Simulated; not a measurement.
# LaBr3 (P6_3/m): the host for defect calculations, part 2 of 3

Before any defect goes in: LaBr3 (P6_3/m) at rest, and how it screens a charge.

Plane-wave PAW DFPT, PBEsol; dielectric tensors, Born charges and zone-centre modes of the host (the session's first sound run).

So far. Step 2 (Dielectric tensors of the host): The principal values of the electronic dielectric tensor are 4.49, 4.49 and 4.95. The principal values of the static dielectric tensor are 8.78, 8.78 and 11.40.

## Step 3: Defect free supercell relaxed in its symmetry

This cell, the one that will hold the defects, is built from the relaxed host. Its coarser k-points can move the atoms a little, so it is relaxed from the symmetric sites, as the reference for the test of stability.

This step: plane-wave PAW DFT, PBEsol; relaxation of the defect-free supercell in its symmetry.

System of this step: LaBr3 (P6_3/m). The structure is hexagonal, space group P6_3/m (No. 176). Conventional cell: a = 7.941 Å, b = 7.941 Å, c = 4.439 Å, α = 90.00°, β = 90.00°, γ = 120.00°. La has 9 Br at 3.06 to 3.14 Å nearest. Nearest to Br lie 3 La at 3.06 to 3.14 Å. Br has 3 La at 3.06 to 3.14 Å nearest. Br has 3 La at 3.06 to 3.14 Å nearest. Farther neighbours and most contacts between anions are not listed.

Contents of pristine.symmetric/input.yaml:

```yaml
crystal:
  lattice:
    - [-3.9704981651, 6.8771044963, 4.4392307723]
    - [7.9409962808, 2.85e-08, 4.4392307723]
    - [7.9409962315, 13.7542090495, 0.0]
  atoms:
    - { symbol: La, position: [0.2083333333, 0.5416666667, 0.0625] }
    - { symbol: La, position: [0.7083333333, 0.0416666667, 0.3125] }
    - { symbol: La, position: [0.2916666667, 0.9583333333, 0.1875] }
    - { symbol: La, position: [0.7916666667, 0.4583333333, 0.4375] }
    - { symbol: Br, position: [0.4180905037, 0.3319094963, 0.1409583066] }
    - { symbol: Br, position: [0.9180905037, 0.8319094963, 0.3909583066] }
    - { symbol: Br, position: [0.4750035584, 0.7749964416, 0.0694112756] }
    - { symbol: Br, position: [0.9750035584, 0.2749964416, 0.3194112756] }
    - { symbol: Br, position: [0.0819094963, 0.1680905037, 0.1090416934] }
    - { symbol: Br, position: [0.5819094963, 0.6680905037, 0.3590416934] }
    - { symbol: Br, position: [0.0249964416, 0.7250035584, 0.1805887244] }
    - { symbol: Br, position: [0.5249964416, 0.2250035584, 0.4305887244] }
    - { symbol: Br, position: [0.1819130547, 0.5680869453, 0.365952969] }
    - { symbol: Br, position: [0.6819130547, 0.0680869453, 0.115952969] }
    - { symbol: Br, position: [0.3180869453, 0.9319130547, 0.384047031] }
    - { symbol: Br, position: [0.8180869453, 0.4319130547, 0.134047031] }
    - { symbol: La, position: [0.2083333333, 0.5416666667, 0.5625] }
    - { symbol: La, position: [0.7083333333, 0.0416666667, 0.8125] }
    - { symbol: La, position: [0.2916666667, 0.9583333333, 0.6875] }
    - { symbol: La, position: [0.7916666667, 0.4583333333, 0.9375] }
    - { symbol: Br, position: [0.4180905037, 0.3319094963, 0.6409583066] }
    - { symbol: Br, position: [0.9180905037, 0.8319094963, 0.8909583066] }
    - { symbol: Br, position: [0.4750035584, 0.7749964416, 0.5694112756] }
    - { symbol: Br, position: [0.9750035584, 0.2749964416, 0.8194112756] }
    - { symbol: Br, position: [0.0819094963, 0.1680905037, 0.6090416934] }
    - { symbol: Br, position: [0.5819094963, 0.6680905037, 0.8590416934] }
    - { symbol: Br, position: [0.0249964416, 0.7250035584, 0.6805887244] }
    - { symbol: Br, position: [0.5249964416, 0.2250035584, 0.9305887244] }
    - { symbol: Br, position: [0.1819130547, 0.5680869453, 0.865952969] }
    - { symbol: Br, position: [0.6819130547, 0.0680869453, 0.615952969] }
    - { symbol: Br, position: [0.3180869453, 0.9319130547, 0.884047031] }
    - { symbol: Br, position: [0.8180869453, 0.4319130547, 0.634047031] }
basis:
  ecutwfc: 420
  xc_grid: 2
hamiltonian:
  xc: pbesol
kpoints:
  mp_grid: { grid: [1, 1, 1] }
scf:
  occupations: { method: fermi_dirac, width: 0.01 }
  max_iter: 100
  lower_state_search: "off"
output:
  forces: true
relax:
  f_tol: 0.015
  max_steps: 60
  escape_saddle: false
checkpoint:
  write: "../pristine.symmetric.run"
  compress: false
  write_wavefunctions: false
  write_every: 100000
```

Launch:

```console
$ dft run input.yaml --threads 8 --pin off --max-ram 17899MiB --backend cpu --events-out ev --progress --plain --runs-dir out
```

Numbers of over 12 decimals in the logs are rounded to 6 here.

Log:

```text
[...]
Crystal: 32 atoms, lattice volume = 969.724 Å³
Basis set: ecut = 420 eV, 18925 PW (Γ), exchange–correlation on 128×128×216 points (8 copies of the dense FFT grid, shifted against one another)
Bands: 160, of which v1, the nominal top of the filled ones, is band 128 counted from 1 (127 counted from 0)
Symmetry: 8 space group operations
[...]
k-points: 1
[...]
SCF iter   1: F=—  HF=-115030.045194 eV  |F-HF|=—  |Δ(HF+E_count)|=         —  Δρ=3.38e-3  dr2=1.06e-1  ethr=1.77e-3  ⟨swp⟩=8.0  Hψ=728  notcnv=0
[...]
SCF iter   6: F=-115030.078351 eV  HF=-115030.078351 eV  |F-HF|=3.99e-7  |Δ(HF+E_count)|=   5.48e-6  Δρ=6.49e-6  dr2=1.02e-6  ethr=1.94e-9  ⟨swp⟩=3.0  Hψ=600  notcnv=0
SCF 1 converged in 6 iterations: F = -115030.078351 eV  dr2 = 1.02e-6
[...]
relax step   1: F+E_penalty+E_count = -115030.07835102 eV  Δ(F+E_penalty+E_count) = +0.000e0 eV  max|allowed force component| = 2.736e-1 eV/Å  Δτ_max = 0.0000 Å  (6 SCF iters, dr2 threshold 5.63e-6 eV, accepted)
[... the SCF cycles and remarks between the steps are left out from here to the last step ...]
relax step   2: F+E_penalty+E_count = -115030.18083942 eV  Δ(F+E_penalty+E_count) = -1.025e-1 eV  max|allowed force component| = 4.205e-2 eV/Å  Δτ_max = 0.0853 Å  (5 SCF iters, dr2 threshold 4.68e-6 eV, accepted)
SCF iter   1: F=—  HF=-115030.187615 eV  |F-HF|=—  |Δ(HF+E_count)|=         —  Δρ=5.15e-4  dr2=4.77e-3  ethr=2.70e-5  ⟨swp⟩=5.0  Hψ=330  notcnv=0
[...]
SCF iter   6: F=-115030.186298 eV  HF=-115030.186298 eV  |F-HF|=2.49e-8  |Δ(HF+E_count)|=   1.61e-7  Δρ=9.64e-7  dr2=2.00e-8  ethr=3.91e-11  ⟨swp⟩=4.0  Hψ=513  notcnv=0
SCF 3 converged in 6 iterations: F = -115030.186298 eV  dr2 = 2.00e-8
relax step   3: F+E_penalty+E_count = -115030.18629755 eV  Δ(F+E_penalty+E_count) = -5.458e-3 eV  max|allowed force component| = 1.196e-2 eV/Å  Δτ_max = 0.0125 Å  (6 SCF iters, accepted)
SCF converged after 6 iterations
Free energy (F): -115030.186298 eV
[...]
Internal energy: -115030.186298 eV  (E = F + TS)
E sigma→0 (E₀):  -115030.186298 eV
Fermi energy:    6.332626 eV
[...]
--- Forces (eV/Å), atoms counted from 1 ---
  atom   1  La    -0.01015999    -0.01196064     0.00082411
  atom   2  La    -0.01015999    -0.01196064     0.00082411
  atom   3  La     0.01015999     0.01196064    -0.00082411
  atom   4  La     0.01015999     0.01196064    -0.00082411
  atom   5  Br    -0.00326516    -0.00128425     0.00318487
  atom   6  Br    -0.00326516    -0.00128425     0.00318487
  atom   7  Br     0.00320793     0.00576836    -0.00068033
  atom   8  Br     0.00320793     0.00576836    -0.00068033
  atom   9  Br     0.00326516     0.00128425    -0.00318487
  atom  10  Br     0.00326516     0.00128425    -0.00318487
  atom  11  Br    -0.00320793    -0.00576836     0.00068033
  atom  12  Br    -0.00320793    -0.00576836     0.00068033
  atom  13  Br     0.00337826    -0.00277220     0.00282673
  atom  14  Br     0.00337826    -0.00277220     0.00282673
  atom  15  Br    -0.00337826     0.00277220    -0.00282673
  atom  16  Br    -0.00337826     0.00277220    -0.00282673
  atom  17  La    -0.01015999    -0.01196064     0.00082411
  atom  18  La    -0.01015999    -0.01196064     0.00082411
  atom  19  La     0.01015999     0.01196064    -0.00082411
  atom  20  La     0.01015999     0.01196064    -0.00082411
  atom  21  Br    -0.00326516    -0.00128425     0.00318487
  atom  22  Br    -0.00326516    -0.00128425     0.00318487
  atom  23  Br     0.00320793     0.00576836    -0.00068033
  atom  24  Br     0.00320793     0.00576836    -0.00068033
  atom  25  Br     0.00326516     0.00128425    -0.00318487
  atom  26  Br     0.00326516     0.00128425    -0.00318487
  atom  27  Br    -0.00320793    -0.00576836     0.00068033
  atom  28  Br    -0.00320793    -0.00576836     0.00068033
  atom  29  Br     0.00337826    -0.00277220     0.00282673
  atom  30  Br     0.00337826    -0.00277220     0.00282673
  atom  31  Br    -0.00337826     0.00277220    -0.00282673
  atom  32  Br    -0.00337826     0.00277220    -0.00282673
  max |Σ_I F_I| component: 1.73e-18 eV/Å
--- Relaxed structure (3 steps of the walk, 3 accepted, 0 SCFs on fresh bases) ---
  F+E_penalty+E_count = -115030.18629755 eV   max|allowed force component| = 1.196e-2 eV/Å
  atoms:
    - { symbol: La, position: [0.216831, 0.551084, 0.057967] }
    - { symbol: La, position: [0.716831, 0.051084, 0.307967] }
    - { symbol: La, position: [0.283169, 0.948916, 0.192033] }
    - { symbol: La, position: [0.783169, 0.448916, 0.442033] }
    - { symbol: Br, position: [0.415474, 0.328227, 0.141597] }
    - { symbol: Br, position: [0.915474, 0.828227, 0.391597] }
    - { symbol: Br, position: [0.478922, 0.779794, 0.067544] }
    - { symbol: Br, position: [0.978922, 0.279794, 0.317544] }
    - { symbol: Br, position: [0.084526, 0.171773, 0.108403] }
    - { symbol: Br, position: [0.584526, 0.671773, 0.358403] }
    - { symbol: Br, position: [0.021078, 0.720206, 0.182456] }
    - { symbol: Br, position: [0.521078, 0.220206, 0.432456] }
    - { symbol: Br, position: [0.180170, 0.565081, 0.366914] }
    - { symbol: Br, position: [0.680170, 0.065081, 0.116914] }
    - { symbol: Br, position: [0.319830, 0.934919, 0.383086] }
    - { symbol: Br, position: [0.819830, 0.434919, 0.133086] }
    - { symbol: La, position: [0.216831, 0.551084, 0.557967] }
    - { symbol: La, position: [0.716831, 0.051084, 0.807967] }
    - { symbol: La, position: [0.283169, 0.948916, 0.692033] }
    - { symbol: La, position: [0.783169, 0.448916, 0.942033] }
    - { symbol: Br, position: [0.415474, 0.328227, 0.641597] }
    - { symbol: Br, position: [0.915474, 0.828227, 0.891597] }
    - { symbol: Br, position: [0.478922, 0.779794, 0.567544] }
    - { symbol: Br, position: [0.978922, 0.279794, 0.817544] }
    - { symbol: Br, position: [0.084526, 0.171773, 0.608403] }
    - { symbol: Br, position: [0.584526, 0.671773, 0.858403] }
    - { symbol: Br, position: [0.021078, 0.720206, 0.682456] }
    - { symbol: Br, position: [0.521078, 0.220206, 0.932456] }
    - { symbol: Br, position: [0.180170, 0.565081, 0.866914] }
    - { symbol: Br, position: [0.680170, 0.065081, 0.616914] }
    - { symbol: Br, position: [0.319830, 0.934919, 0.883086] }
    - { symbol: Br, position: [0.819830, 0.434919, 0.633086] }
```

Wall time 5.8 s (8 threads of Arm Neoverse V1, shared host); peak memory 0.94 GiB; 40 s of CPU time.

Step by step:

| step | energy less that of the first step (eV) | largest force component (eV/Å) |
| --- | --- | --- |
| 1 | 0.0000 | 0.2736 |
| 2 | -0.1025 | 0.0421 |
| 3 | -0.1079 | 0.0120 |

Forces are held to the 8 operations that the run works with; a distortion that breaks them can't arise in this run.

The atoms that moved most (Å):

| atom | dx | dy | dz | length |
| --- | --- | --- | --- | --- |
| La19 | -0.005 | 0.004 | -0.080 | 0.080 |
| La3 | -0.005 | 0.004 | -0.080 | 0.080 |
| La4 | -0.005 | 0.004 | -0.080 | 0.080 |
| La18 | 0.005 | -0.004 | 0.080 | 0.080 |
| La20 | -0.005 | 0.004 | -0.080 | 0.080 |
| La1 | 0.005 | -0.004 | 0.080 | 0.080 |
| La17 | 0.005 | -0.004 | 0.080 | 0.080 |
| La2 | 0.005 | -0.004 | 0.080 | 0.080 |

The relaxed structure:

```xyz
32
Lattice="-3.9705 6.8771 4.4392 7.9410 0.0000 4.4392 7.9410 13.7542 0.0000" Properties=species:S:1:pos:R:3 pbc="T T T"
La    3.9755    2.2885    3.4090
La    0.0050    9.1656    3.4090
La    7.9360    4.5886    5.4695
La    3.9655   11.4658    5.4695
Br    2.0812    4.8048    3.3015
Br    6.0517   11.6819    7.7407
Br    4.8271    4.2226    5.5877
Br    0.8567   11.0997    5.5877
Br    1.8893    2.0723    1.1378
Br    5.8598    8.9494    5.5770
Br    7.0843    2.6545    3.2907
Br    3.1138    9.5316    3.2907
Br    6.6856    6.2857    3.3083
Br   -1.2554    6.2857    3.3083
Br    9.1964    7.4686    5.5701
Br    1.2554    7.4686    5.5701
La    7.9460    9.1656    3.4090
La    3.9755   16.0427    3.4090
La   11.9065   11.4658    5.4695
La    7.9360   18.3429    5.4695
Br    6.0517   11.6819    3.3015
Br   10.0222   18.5590    7.7407
Br    8.7976   11.0997    5.5877
Br    4.8271   17.9768    5.5877
Br    5.8598    8.9494    1.1378
Br    9.8303   15.8265    5.5770
Br   11.0548    9.5316    3.2907
Br    7.0843   16.4087    3.2907
Br   10.6561   13.1628    3.3083
Br    2.7151   13.1628    3.3083
Br   13.1669   14.3457    5.5701
Br    5.2259   14.3457    5.5701
```

The relaxation ends 3.4 meV an atom lower, with a largest force component of 0.012 eV/Å.

## Step 4: Defect free supercell relaxed from displaced atoms

This step: plane-wave PAW DFT, PBEsol; relaxation of the defect-free supercell from random displacements, a test of the host's stability.

pristine.rattled/input.yaml, as its differences from pristine.symmetric/input.yaml of step 3:

```diff
@@ -53,6 +53,6 @@
   f_tol: 0.015
-  max_steps: 60
-  escape_saddle: false
+  max_steps: 120
+  random_displacement: { amplitude: 0.06, seed: 1440 }
 checkpoint:
-  write: "../pristine.symmetric.run"
+  write: "../pristine.rattled.run"
   compress: false
```

Log:

```text
[...]
Crystal: 32 atoms, lattice volume = 969.724 Å³
Basis set: ecut = 420 eV, 18925 PW (Γ), exchange–correlation on 128×128×216 points (8 copies of the dense FFT grid, shifted against one another)
Bands: 160, of which v1, the nominal top of the filled ones, is band 128 counted from 1 (127 counted from 0)
Symmetry: 1 space group operations
k-points: 1
[...]
SCF iter   1: F=—  HF=-115029.773492 eV  |F-HF|=—  |Δ(HF+E_count)|=         —  Δρ=3.37e-3  dr2=1.05e-1  ethr=1.77e-3  ⟨swp⟩=7.0  Hψ=686  notcnv=0
[...]
SCF iter   6: F=-115029.807575 eV  HF=-115029.807575 eV  |F-HF|=5.52e-7  |Δ(HF+E_count)|=   5.54e-6  Δρ=8.34e-6  dr2=1.71e-6  ethr=2.20e-9  ⟨swp⟩=5.0  Hψ=553  notcnv=0
SCF 1 converged in 6 iterations: F = -115029.807575 eV  dr2 = 1.71e-6
[...]
relax step   1: F+E_penalty+E_count = -115029.80757543 eV  Δ(F+E_penalty+E_count) = +0.000e0 eV  max|allowed force component| = 6.965e-1 eV/Å  Δτ_max = 0.0000 Å  (6 SCF iters, dr2 threshold 5.63e-6 eV, accepted)
[...]
relax step   2: F+E_penalty+E_count = -115030.08609156 eV  Δ(F+E_penalty+E_count) = -2.785e-1 eV  max|allowed force component| = 4.914e-1 eV/Å  Δτ_max = 0.1914 Å  (5 SCF iters, dr2 threshold 3.03e-5 eV, accepted)
relax step   3: F+E_penalty+E_count = -115030.18272192 eV  Δ(F+E_penalty+E_count) = -9.663e-2 eV  max|allowed force component| = 6.777e-2 eV/Å  Δτ_max = 0.0675 Å  (5 SCF iters, dr2 threshold 1.51e-5 eV, accepted)
relax step   4: F+E_penalty+E_count = -115030.17905297 eV  Δ(F+E_penalty+E_count) = +3.669e-3 eV  max|allowed force component| = 7.185e-2 eV/Å  Δτ_max = 0.0307 Å  (6 SCF iters, dr2 threshold 2.87e-7 eV, rejected (line search))
SCF iter   1: F=—  HF=-115030.190677 eV  |F-HF|=—  |Δ(HF+E_count)|=         —  Δρ=8.40e-4  dr2=1.34e-2  ethr=5.21e-5  ⟨swp⟩=5.0  Hψ=464  notcnv=0
[...]
SCF iter   6: F=-115030.186253 eV  HF=-115030.186253 eV  |F-HF|=3.27e-9  |Δ(HF+E_count)|=   1.21e-7  Δρ=1.33e-6  dr2=3.49e-8  ethr=3.91e-11  ⟨swp⟩=5.0  Hψ=576  notcnv=0
SCF 5 converged in 6 iterations: F = -115030.186253 eV  dr2 = 3.49e-8
relax step   5: F+E_penalty+E_count = -115030.18625343 eV  Δ(F+E_penalty+E_count) = -3.532e-3 eV  max|allowed force component| = 1.456e-2 eV/Å  Δτ_max = 0.0146 Å  (6 SCF iters, accepted)
SCF converged after 6 iterations
Free energy (F): -115030.186253 eV
[...]
Internal energy: -115030.186253 eV  (E = F + TS)
E sigma→0 (E₀):  -115030.186253 eV
Fermi energy:    6.332251 eV
[...]
--- Forces (eV/Å), atoms counted from 1 ---
  atom   1  La    -0.00678612    -0.00797918     0.00873771
  atom   2  La    -0.00464734     0.00270541    -0.00851284
  atom   3  La    -0.00450220     0.00203232     0.00136429
  atom   4  La     0.00165613    -0.00155041    -0.00016167
  atom   5  Br    -0.00264262    -0.00038732    -0.00543666
  atom   6  Br     0.00208108    -0.00342087    -0.00173577
  atom   7  Br     0.00746076     0.00192399    -0.00190796
  atom   8  Br     0.00012806     0.00289461    -0.00056381
  atom   9  Br     0.00443981     0.00037798     0.00171435
  atom  10  Br     0.00666855     0.00007346    -0.00303891
  atom  11  Br    -0.00134487     0.00362850    -0.00317783
  atom  12  Br    -0.00125521    -0.00309904     0.00283956
  atom  13  Br    -0.00067875     0.00003410     0.00087993
  atom  14  Br     0.00056627     0.00146964    -0.00444140
  atom  15  Br     0.00221710    -0.00066046    -0.00120131
  atom  16  Br    -0.00113841    -0.00665243    -0.00383946
  atom  17  La    -0.00121469    -0.00283987     0.01220608
  atom  18  La     0.00472657    -0.00069645    -0.00782002
  atom  19  La     0.00989046     0.00290512    -0.00834967
  atom  20  La    -0.00449328     0.01455568     0.01161262
  atom  21  Br    -0.00334829    -0.00107912     0.00522328
  atom  22  Br    -0.00323788    -0.00281401     0.00328541
  atom  23  Br     0.00204078    -0.00119853     0.00461737
  atom  24  Br     0.00388243    -0.00019122    -0.00234368
  atom  25  Br    -0.00246617     0.00407862     0.00162319
  atom  26  Br     0.00693738    -0.00057344    -0.00427640
  atom  27  Br    -0.00568064    -0.00301904    -0.00333695
  atom  28  Br    -0.00600772    -0.00372350     0.00111656
  atom  29  Br     0.00180410     0.00071434     0.00406660
  atom  30  Br    -0.00008793     0.00002349     0.00579008
  atom  31  Br    -0.00332481     0.00259518    -0.00231511
  atom  32  Br    -0.00164643    -0.00012102    -0.00261511
  max |Σ_I F_I| component: 6.54e-6 eV/Å
--- Relaxed structure (5 steps of the walk, 4 accepted, 0 SCFs on fresh bases) ---
  F+E_penalty+E_count = -115030.18625343 eV   max|allowed force component| = 1.456e-2 eV/Å
  atoms:
    - { symbol: La, position: [0.215526, 0.550211, 0.058740] }
    - { symbol: La, position: [0.715786, 0.050404, 0.308511] }
    - { symbol: La, position: [0.282040, 0.948290, 0.192876] }
    - { symbol: La, position: [0.781896, 0.448228, 0.442899] }
    - { symbol: Br, position: [0.414338, 0.327774, 0.142377] }
    - { symbol: Br, position: [0.914586, 0.827611, 0.392285] }
    - { symbol: Br, position: [0.477997, 0.779115, 0.068145] }
    - { symbol: Br, position: [0.977590, 0.279075, 0.318386] }
    - { symbol: Br, position: [0.083328, 0.170848, 0.109229] }
    - { symbol: Br, position: [0.583588, 0.670829, 0.359060] }
    - { symbol: Br, position: [0.020171, 0.719715, 0.183003] }
    - { symbol: Br, position: [0.519808, 0.219093, 0.433284] }
    - { symbol: Br, position: [0.178959, 0.564406, 0.367574] }
    - { symbol: Br, position: [0.679268, 0.064915, 0.117366] }
    - { symbol: Br, position: [0.318909, 0.933770, 0.383818] }
    - { symbol: Br, position: [0.818748, 0.434138, 0.133963] }
    - { symbol: La, position: [0.215505, 0.549749, 0.558697] }
    - { symbol: La, position: [0.715825, 0.050226, 0.808455] }
    - { symbol: La, position: [0.282125, 0.947786, 0.692808] }
    - { symbol: La, position: [0.781403, 0.448380, 0.942772] }
    - { symbol: Br, position: [0.413940, 0.327022, 0.642445] }
    - { symbol: Br, position: [0.914342, 0.827474, 0.892269] }
    - { symbol: Br, position: [0.477616, 0.778470, 0.568411] }
    - { symbol: Br, position: [0.977586, 0.278956, 0.818273] }
    - { symbol: Br, position: [0.083061, 0.170764, 0.609065] }
    - { symbol: Br, position: [0.583307, 0.670915, 0.858977] }
    - { symbol: Br, position: [0.020026, 0.719528, 0.683020] }
    - { symbol: Br, position: [0.519608, 0.219367, 0.933226] }
    - { symbol: Br, position: [0.178443, 0.563946, 0.867828] }
    - { symbol: Br, position: [0.678856, 0.064254, 0.617592] }
    - { symbol: Br, position: [0.318693, 0.933974, 0.883781] }
    - { symbol: Br, position: [0.818519, 0.434046, 0.633862] }
```

Run time: 9.9 s. Hardware: 8 threads; peak memory 0.94 GiB.

Step by step:

| step | energy less that of the first step (eV) | largest force component (eV/Å) |
| --- | --- | --- |
| 1 | 0.0000 | 0.6965 |
| 2 | -0.2785 | 0.4914 |
| 3 | -0.3751 | 0.0678 |
| 4 | -0.3715 | 0.0718 |
| 5 | -0.3787 | 0.0146 |

Relaxation step 4 was tried and not accepted.

The atoms that moved most (Å, from the sites as typed, ahead of the random displacement, the mean shift of all atoms taken out):

| atom | dx | dy | dz | length |
| --- | --- | --- | --- | --- |
| La2 | 0.004 | -0.005 | 0.081 | 0.081 |
| La20 | 0.000 | 0.000 | -0.081 | 0.081 |
| La19 | -0.008 | 0.006 | -0.080 | 0.081 |
| La18 | 0.002 | -0.006 | 0.080 | 0.081 |
| La4 | -0.002 | 0.005 | -0.079 | 0.079 |
| La1 | 0.006 | -0.004 | 0.079 | 0.079 |
| La3 | -0.003 | 0.006 | -0.078 | 0.079 |
| La17 | 0.002 | -0.005 | 0.077 | 0.077 |

Final coordinates:

```xyz
32
Lattice="-3.9705 6.8771 4.4392 7.9410 0.0000 4.4392 7.9410 13.7542 0.0000" Properties=species:S:1:pos:R:3 pbc="T T T"
La    3.9799    2.2901    3.3993
La    0.0081    9.1659    3.4013
La    7.9422    4.5925    5.4617
La    3.9719   11.4689    5.4608
Br    2.0883    4.8077    3.2944
Br    6.0558   11.6853    7.7340
Br    4.8302    4.2245    5.5806
Br    0.8629   11.1021    5.5786
Br    1.8932    2.0754    1.1283
Br    5.8612    8.9520    5.5686
Br    7.0884    2.6558    3.2845
Br    3.1166    9.5342    3.2802
Br    6.6903    6.2864    3.3000
Br   -1.2495    6.2857    3.3036
Br    9.1967    7.4723    5.5609
Br    1.2604    7.4732    5.5618
La    7.9465    9.1665    3.3971
La    3.9766   16.0425    3.4007
La   11.9078   11.4692    5.4599
La    7.9446   18.3409    5.4593
Br    6.0550   11.6830    3.2893
Br   10.0261   18.5605    7.7323
Br    8.7992   11.1027    5.5761
Br    4.8316   17.9777    5.5781
Br    5.8628    8.9484    1.1268
Br    9.8328   15.8260    5.5678
Br   11.0581    9.5321    3.2830
Br    7.0896   16.4092    3.2805
Br   10.6612   13.1635    3.2956
Br    2.7191   13.1630    3.2988
Br   13.1694   14.3474    5.5609
Br    5.2303   14.3473    5.5604
```

The relaxation ends 12 meV an atom lower than the displaced start, with a largest force component of 0.015 eV/Å.

[end of part 2 of 3]

[Logs are printed without paths, hosts, clocks, repeated set-up lines and the standing remarks that a program may print on its own settings, such as how far it seeks lower states.]

[Hosts, paths, dates, database ids (printed as entryN), source tags and the programs' standing remarks are cut or masked in the printed files.]

[Runs of the host that timed out are not shown.]

[For some hosts the program warned that the k-mesh of the response run may be too coarse for force constants and the static dielectric constant; such warnings are not always shown.]
